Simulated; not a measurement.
# Charge state −1 of Be_Sr in SrO (Fm-3m), part 2 of 2

Aim: the structure, spin and electronic states of Be_Sr in SrO (Fm-3m) with charge −1. The model is a cell of 54 host atoms with 1 Sr taken out and 1 Be put in.

Plane-wave PAW DFT, r2SCAN and PBEsol; relaxation and single points of a defect supercell at fixed charge in a uniform background.

So far. Step 3 (Levels and charges at this geometry): Under r2SCAN at the first k-point of a 2×2×2 shifted mesh, the highest filled state is spin up, spread over 5 of 54 atoms, and the lowest empty one, 0.58 eV above it, is spin up, spread over 47 of 54 atoms.

## Step 3: Levels and charges at this geometry (continued)

ELF in the ac plane at fractional y = 0.500, through the centre, with atoms of Sr and Be within 0.45 Å of it. It is the smooth field of the valence electrons, not physical close to the nuclei.

Ten even steps from '_' (0.01) to '@' (0.97), each cell a mean:
```
____......______..________..________....______......____....__
__..++####++::__....____--****==::____..____--######==..__....
__::##%%##%%##==______..**%%%%%%##==________++%%%%##%%##::____
__..**%%==::**%%==______++%%++::++%%==______--%%##::--####::__
____::####==++%%##..____::####----##%%::______==%%**==##%%++__
______::**%%%%%%##::______::**%%%%%%%%--________--##%%%%%%++__
__....____::==++--__________..==**##++::____....__..--++==::__
__________________________________..__________________________
____....______::----::..::--::..____________......________..__
__--####**--....--++==----**##**==..______..++####**--____..__
__++%%%%##%%**....----..__==%%@@%%**::____::##%%####%%++..____
__==%%##..--##**..__..______**@@@@@@++..__..**%%++..++%%++____
__..++%%++==##%%--__..::..__::%%@@@@##--____::####====%%##::__
____..==##%%%%%%==__::====--::++%%@@##==..____..++%%%%%%##--__
__....__..==++==::__..--====----==++++--..________::==++--..__
______________________....::............______________________
____......______..________....______________..--::..______..__
__::++####++::__....____==####**--..______..**%%%%##++..__....
__--##%%##%%##--______..**%%####%%**..____..**%%##**%%##::____
__..**%%==::**%%--______==%%**::==%%**..____==%%**..--%%**..__
____--####--++%%##..____..++%%++==##%%--______==%%**++%%%%==__
______::**%%%%%%##..__..__..==##%%%%%%==________--##%%%%##--__
__....__..--++++--____....____::==++==..____....__..::----..__
______________________________________________________________
```
Columns run along a (10.9 Å), rows up along c (10.9 Å). Atoms in or near the plane, at fractional coordinates: Sr at (0.17, 0.16), Sr at (0.15, 0.50), Sr at (0.17, 0.83), Sr at (0.50, 0.17), Be at (0.41, 0.50), Sr at (0.50, 0.82), Sr at (0.82, 0.18), Sr at (0.82, 0.50), Sr at (0.83, 0.84).

## Step 4: Single point, PBEsol

PBEsol on the same structure is run to see how far the result rests on the functional, though not on the errors that semilocal functionals share; the sampling changes too, to one point at (¼, ¼, ¼), so differences hold both changes.

The sampling is now one point at (¼, ¼, ¼).

qm1_M1.pbesol/input.yaml reads:

```yaml
crystal:
  checkpoint: "../qm1_M1.relax.run"
  host: checkpoint
total_charge: -1
basis:
  ecutwfc: 420
  xc_grid: 2
hamiltonian:
  xc: pbesol
  pseudopotentials: { kind: paw, paw: { folder: soft_1 }, xc_functional: pbe }
kpoints:
  mp_grid: { grid: [1, 1, 1], shift: [0.25, 0.25, 0.25] }
magnetization:
  spin_polarized: true
  initial_magnetization: 1
  spin_locking: { lock_magnetization: hard }
scf:
  occupations: { method: fermi_dirac, width: 0.01 }
  max_iter: 80
output:
  forces: true
  eigenvalues: true
  charged_corrections:
    epsilon: 3.86
    static_epsilon: 21.43
    defect_position: [0.5, 0.5, 0.5]
checkpoint:
  write: "../qm1_M1.pbesol.run"
  compress: false
  write_wavefunctions: false
  write_every: 100000
```

Launch:

```bash
> dft run input.yaml --threads 4 --pin off --max-ram 15073MiB --backend cpu --events-out ev --progress --plain --runs-dir out
```

Run time: 61 s. Hardware: 4 threads of Arm Neoverse V1, shared host; peak memory 2.6 GiB.

Under PBEsol at one point at (¼, ¼, ¼) the largest force component on this structure is 0.28 eV/Å, so it isn't at rest in these settings. Filled and empty levels lie 0.40 eV apart, against 0.63 eV under r2SCAN at the same k-points.

The largest moments in the atoms' spheres: Be27 0.05, O46 0.02, O36 0.02, O48 0.02, O52 0.02, O30 0.01 μB.

From the caveats of place-levels on the r2SCAN run of this state at a 2×2×2 shifted mesh, each cut to its opening words:

- charge −1 (1 μB): a band-filling correction moves a carrier to the host's band edge, which changes its energy by -0.146 eV
- charge −1 (1 μB): its alignment with the host at atomic sites is doubtful: the cell is too small to show whether the defect's potential has decayed: take a larger one
- charge −1 (1 μB): the far atoms show a dipole or second moment of the defect's charge, for which the correction takes or leaves out 0.129 eV: further moments aren't read, and [...]
- charge −1 (1 μB): flagged: stability check not made

## Step 5: Outcome

```
charge                                                                 : −1
total moment                                                           : 1.00 μB, locked in the input
energy gained in the first finished relaxation of this state as set up : 3.09 eV, from the randomly displaced start
largest displacement from the ideal sites (r2SCAN)                     : 0.96 Å
neighbours of Be27 (r2SCAN)                                            : O 1.59, O 1.59, Sr 2.86, O 3.01, O 3.02, Sr 3.26, Sr 3.26, Sr 3.26, Sr 3.26 Å
move of Be27 off its site                                              : 0.96 Å
highest filled state at the first k-point                              : spin up, spread over 5 of 54 atoms
lowest empty state at the first k-point                                : 0.58 eV above it, spin up, spread over 47 of 54 atoms
```

At charge −1 the cell relaxes by 3.09 eV from its start (a figure that depends in part on that start) in its first finished relaxation; after the last one (r2SCAN) atoms stand up to 0.96 Å from the ideal sites; at the first k-point the highest filled state is spread over 5 of 54 atoms and the lowest empty one lies 0.58 eV above it. place-levels (r2SCAN) holds charge −1 at 1 μB, and puts (0/−1) at 4.63 eV (with band filling) above the valence top, with a gap of 3.80 eV. The energy fell by 3.090 eV from the randomly displaced start; against the sites as typed, Be27 ends farthest off, by 0.96 Å, once the mean shift is taken out. Be27 ends 0.97 Å from where it was put, so the defect's name tells the start alone. Under r2SCAN at a 2×2×2 shifted mesh the largest force component on this structure is 0.13 eV/Å, so it isn't at rest in these settings. Against a neutral run at the same places, place-levels reads the difference in charge as narrow (1.03 Å where it is widest against the cell, wide from 1.55 Å); the carrier so read can be that of either run. Under r2SCAN at a 2×2×2 shifted mesh, the place-levels run that reads this state adds a band-filling term of -0.15 eV, which it does where it finds carriers beyond a band edge of the host. Under PBEsol at one point at (¼, ¼, ¼), the place-levels run that reads this state adds a band-filling term of -0.22 eV, which it does where it finds carriers beyond a band edge of the host. What this leaves open: r2SCAN makes the gap too small and tends to spread out bound carriers; force components of up to 0.13 eV/Å remain in a run at the final settings.

[Logs are printed without paths, hosts, clocks, repeated set-up lines and the standing remarks that a program may print on its own settings, such as how far it seeks lower states.]

[Hosts, paths, dates, database ids (printed as entryN), source tags and the programs' standing remarks are cut or masked in the printed files.]

[A defect's name tells the site on which it was built; relaxed atoms can leave that site.]

[For some hosts the program warned that the k-mesh of the response run may be too coarse for force constants and the static dielectric constant; such warnings are not shown here.]
